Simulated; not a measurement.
# Calculated records

GaSb (F-43m): from the cell to its phonons. Symmetry: F-43m, No. 216, cubic system. Conventional cell: a = 6.111 Å, b = 6.111 Å, c = 6.111 Å, α = 90.00°, β = 90.00°, γ = 90.00°. Nearest to Ga lie 4 Sb at 2.65 Å. Nearest to Sb lie 4 Ga at 2.65 Å. Farther neighbours are not listed. The calculation used DFT PBEsol, scalar-relativistic, plane waves, PAW, with cutoff 420 eV, 14×14×14 k-mesh, Methfessel-Paxton occupations, smearing width 0.2 eV in one of its runs. The space group after relaxation (within 0.01 Å) is F-43m. The volume per atom is 28.5 Å³, the electronic character is no gap on this mesh and the highest optical mode at the zone centre (no LO-TO term) is 219 cm⁻¹. The lowest optical zone-centre mode is 219 cm⁻¹. The imaginary modes at Γ (the only wavevector solved) are none. It took 3 runs, 37 s in all on 4 threads of Arm Neoverse V1, shared host (the runs of this entry). The structure is stable against zone-centre distortions, since no mode there is imaginary; other wavevectors were not solved, so zone-boundary instabilities are untested. The optical modes at Γ form one degenerate level at 219 cm⁻¹. The database entry behind the starting cell differs from later determinations by our own check (about 0.4 % long). Where the functional closes the gap at Γ, the partly filled states at that one point of a Γ-centred mesh soften the zone-centre modes by up to a few per cent. With no gap, or one that is small against the smearing, the frequencies hang on the k mesh and the smearing, most of all near Kohn anomalies. A semilocal functional can close a gap that the real compound would have, so the metallic treatment may be an artefact of the level. Spin-orbit coupling is left out, which can matter for the heavy elements here. These are harmonic frequencies at zero temperature: anharmonic shifts, linewidths and thermal expansion are left out.

```xyz
2
Lattice="0.0000 3.0556 3.0556 3.0556 0.0000 3.0556 3.0556 3.0556 0.0000" Properties=species:S:1:pos:R:3 pbc="T T T"
Ga    0.0000    0.0000    0.0000
Sb    1.5278    1.5278    1.5278
```

[Logs are printed without paths, hosts, clocks, repeated set-up lines and the standing remarks that a program may print on its own settings, such as how far it seeks lower states.]

[Hosts, paths, dates, database ids (printed as entryN), source tags and the programs' standing remarks are cut or masked in the printed files.]
